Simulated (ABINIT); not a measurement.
# A GW chain in ABINIT: MgTe (F-43m), part 3 of 3

Wanted: ground state, empty states, screening and self-energy for MgTe (F-43m).

ABINIT 10.8.3; LDA and many-body steps on it, plane waves. Known limits of the many-body steps: not at the basis limit; no spin-orbit coupling.

So far. Step 4 (Empty states on the mesh, 4×4×4 mesh, 67 bands): On this mesh the gap is 2.179 eV. Step 5 (Screening, 4×4×4 mesh, 61 bands, screening to 106.1 eV): Local fields lower ε∞ by 15 %.

## Step 6: Self-energy, 4×4×4 mesh, 61 bands, screening to 106.1 eV

The self-energy is evaluated for the states that the input lists, and the levels follow from it, in one-shot runs by the linearised quasiparticle equation.

This step: G0W0 on LDA, plane waves, norm-conserving pseudopotentials.

run.abi reads:

```
acell 3*1.0 Angstrom
rprim 
  0.000000000000 3.231998823900 3.231998823900
  3.231998823900 0.000000000000 3.231998823900
  3.231998823900 3.231998823900 0.000000000000
ntypat 2
znucl 12 52
natom 2
typat 1 2
xred 
  0.000000000000 0.000000000000 0.000000000000
  0.750000000000 0.750000000000 0.750000000000
pp_dirpath "pseudos"
pseudos "Mg.upf, Te.upf"
ecut 39
ngkpt 4 4 4
nshiftk 1
shiftk 0 0 0
kptopt 1
chksymbreak 0
istwfk *1
occopt 1
irdwfk 1
optdriver 4
nband 61
gwcalctyp 0
ecutsigx 39
symsigma 1
nkptgw 1
kptgw 
  0.0000000000 0.0000000000 0.0000000000
bdgw 
  15 21
ecuteps 3.9
irdscr 1
ppmodel 1
indata_prefix "in"
outdata_prefix "out"
tmpdata_prefix "tmp"
```

Launch:

```sh
> OMP_NUM_THREADS=1 mpirun -n 8 abinit run.abi > log
```

Numbers of over 12 decimals in the logs are rounded to 6 here.

What it wrote:

```text
.Version 10.8.3 of ABINIT. v10.8.2 released Aug 2026.

 Symmetries : space group F-4 3 m (#216); Bravais cF (face-center cubic)
[... echo of the input left out ...]
== DATASET  1 ==================================================================
-   mpi_nproc: 8, omp_nthreads: 1 (-1 if OMP is not activated)

--- !DatasetInfo
iteration_state: {dtset: 1, }
dimensions: {natom: 2, nkpt: 8, mband: 61, nsppol: 1, nspinor: 1, nspden: 1, mpw: 5346, }
cutoff_energies: {ecut:  39.0, pawecutdg:  -1.0, }
electrons: {nelect:   3.40000000E+01, charge:   0.00000000E+00, occopt:   1.00000000E+00, tsmear:   1.00000000E-02, }

 SIGMA: Calculation of the GW corrections

 Based on a program developped by R.W. Godby, V. Olevano, G. Onida, and L. Reining.
 Incorporated in ABINIT by V. Olevano, G.-M. Rignanese, and M. Torrent.
.Using double precision arithmetic ; gwpc =  8

[... cell and pseudopotentials left out ...]
--------------------------------------------------------------------------------

 ==== K-mesh for the wavefunctions ====
 Number of points in the irreducible wedge :     8
[... list of points left out ...]
 Together with 24 symmetry operations and time-reversal symmetry
 yields    64 points in the full Brillouin Zone.

 ==== Q-mesh for screening function ====
 Number of points in the irreducible wedge :     8
[... list of points left out ...]
 Together with 24 symmetry operations and time-reversal symmetry
 yields    64 points in the full Brillouin Zone.

 vcoul_init : cutoff-mode = AUXILIARY_FUNCTION
 q-points for optical limit:   1
     1)      0.000010    0.000020    0.000030
 setmesh: FFT mesh size selected  =    50x   50x   50
          total number of points  =       125000

 Number of electrons calculated from density =   34.0000; Expected =   34.0000
 average of density, n =  0.074617
 r_s =    1.4735
 omega_plasma =   26.3497 [eV]

 === KS Band Gaps ===
  >>>> For spin  1
   Minimum direct gap =   2.1792 [eV], located at k-point      :   0.0000  0.0000  0.0000
   Fundamental gap    =   2.1792 [eV], Top of valence bands at :   0.0000  0.0000  0.0000
                                       Bottom of conduction at :   0.0000  0.0000  0.0000
 SIGMA fundamental parameters:
 PLASMON POLE MODEL  1
 number of plane-waves for SigmaX                 5209
 number of plane-waves for SigmaC and W            169
 number of plane-waves for wavefunctions          5209
 number of bands                                    61
 number of independent spin polarizations            1
 number of spinorial components                      1
 number of k-points in IBZ                           8
 number of q-points in IBZ                           8
 number of symmetry operations                      24
 number of k-points in BZ                           64
 number of q-points in BZ                           64
 number of frequencies for dSigma/dE                 9
 frequency step for dSigma/dE [eV]                0.25
 number of omega for Sigma on real axis              0
 max omega for Sigma on real axis  [eV]           0.00
 zcut for avoiding poles [eV]                     0.10

 EPSILON^-1 parameters (SCR file):
 dimension of the eps^-1 matrix on file            169
 dimension of the eps^-1 matrix used               169
 number of plane-waves for wavefunctions          5209
 number of bands                                    61
 number of q-points in IBZ                           8
 number of frequencies                               2
 number of real frequencies                          1
 number of imag frequencies                          1

 matrix elements of self-energy operator (all in [eV])

 Perturbative Calculation

--- !SelfEnergy_ee
iteration_state: {dtset: 1, }
kpoint     : [   0.000,    0.000,    0.000, ]
spin       : 1
KS_gap     :    2.179
QP_gap     :    3.404
Delta_QP_KS:    1.225
data: !SigmaeeData |
     Band     E0 <VxcDFT>   SigX SigC(E0)      Z dSigC/dE  Sig(E)    E-E0       E
       15   2.493 -12.856 -14.868   1.632   0.789  -0.267 -13.156  -0.300   2.192
       16   2.493 -12.856 -14.868   1.632   0.789  -0.267 -13.156  -0.300   2.192
       17   2.493 -12.856 -14.868   1.632   0.789  -0.267 -13.156  -0.300   2.192
       18   4.672 -10.278  -6.103  -3.035   0.811  -0.233  -9.353   0.925   5.596
       19   7.903  -9.368  -4.708  -3.608   0.797  -0.255  -8.530   0.839   8.742
       20   7.903  -9.368  -4.708  -3.608   0.797  -0.255  -8.530   0.839   8.742
       21   7.903  -9.368  -4.708  -3.608   0.797  -0.255  -8.530   0.839   8.742

== END DATASET(S) ==============================================================
================================================================================

 -outvars: echo values of variables after computation  --------
           etotal      0.0000000000E+00
            nband          61
             nkpt           8
          spgroup         216
 [... the other variables as echoed above ...]

 Calculation completed.
```

Elapsed: 3.6 s, on 8 MPI ranks of Arm Neoverse V1, shared host; peak memory 1.1 GiB; 28 s of CPU time.

This step gave:

```
G0W0 gap on the points computed              : 3.404 eV
starting gap on the mesh                     : 2.179 eV
k of the valence top                         : 0, 0, 0
k of the conduction bottom                   : 0, 0, 0
Z at the valence top                         : 0.789
Z at the conduction bottom                   : 0.811
least direct G0W0 gap on the computed points : 3.404 eV
```

The gap on the mesh goes from 2.18 eV to 3.40 eV, a correction of +1.22 eV.

Limits: finite bands, cutoff and mesh; no spin-orbit coupling. v1 is the top filled band, c1 the lowest empty one. Levels before and after the correction, in eV, zero at the valence-band top of each column:

```tsv
	conduction bottom	valence top
Kohn-Sham	2.18	0.00
G0W0	3.40	0.00
```

```tsv
	level	energy (eV)
Kohn-Sham	Γ v3-v1	0.000
Kohn-Sham	Γ c1	2.179
Kohn-Sham	Γ c2-c4	5.411
G0W0	Γ v3-v1	0.000
G0W0	Γ c1	3.404
G0W0	Γ c2-c4	6.550
```

## Step 7: Where the time went

Times are wall times on 8 MPI ranks of Arm Neoverse V1, shared host, good to a factor of about two.

```tsv
step	time	share	memory (GiB)
ground state	12 s	23 %	0.68
bands along the symmetry lines	15 s	29 %	0.62
empty states on the mesh	9.5 s	18 %	0.59
screening	12 s	23 %	1.6
self-energy	3.6 s	7 %	1.1
```

## Step 8: Summary of results

| Quantity | Value |
| --- | --- |
| LDA gap | 2.18 eV, direct |
| G0W0 gap on the mesh | 3.40 eV |
| GW settings | 4×4×4 mesh, 61 bands, screening to 106.1 eV, Godby-Needs plasmon pole |
| known limits | not at the basis limit; no spin-orbit coupling |

In words: G0W0 moves the gap on the mesh from 2.18 eV to 3.40 eV (+1.22 eV), with Z of 0.79 and 0.81 at the edges. Local fields lower the RPA ε∞ on this mesh from 7.74 to 6.58. Only 1 of the mesh's irreducible points was corrected, so a valley elsewhere could overtake. Bands and cutoff are finite, so the gap is not at the basis limit. The miss can reach some tenths of an eV and take either sign; the mesh is an error of its own. In the G0W0 run levels were corrected at 1 k point alone, so a gap called «on the mesh» is the least over those, and an edge elsewhere would be missed. The many-body steps are scalar-relativistic: spin-orbit coupling is not in them.

[Paths, hosts, dates, memory and timing lines, banners, echoed tables and standing remarks are left out of the program output.]

[Logs are printed without paths, hosts, clocks, repeated set-up lines and the standing remarks that a program may print on its own settings, such as how far it seeks lower states.]

[Runs of the session that timed out or met a known fault of the program may be left out.]

[Hosts, paths, dates, database ids (printed as entryN), source tags and the programs' standing remarks are cut or masked in the printed files.]

[G0W0 gaps are taken among the corrected bands and points alone; a level outside them can change the order at an edge.]

[Where the unnamed code stands beside ABINIT at settings called matched, ABINIT's density can come from a denser mesh and the files from another edition; pairs whose starting gaps differed by over 0.03 eV were left out, so agreement reads better than it is.]
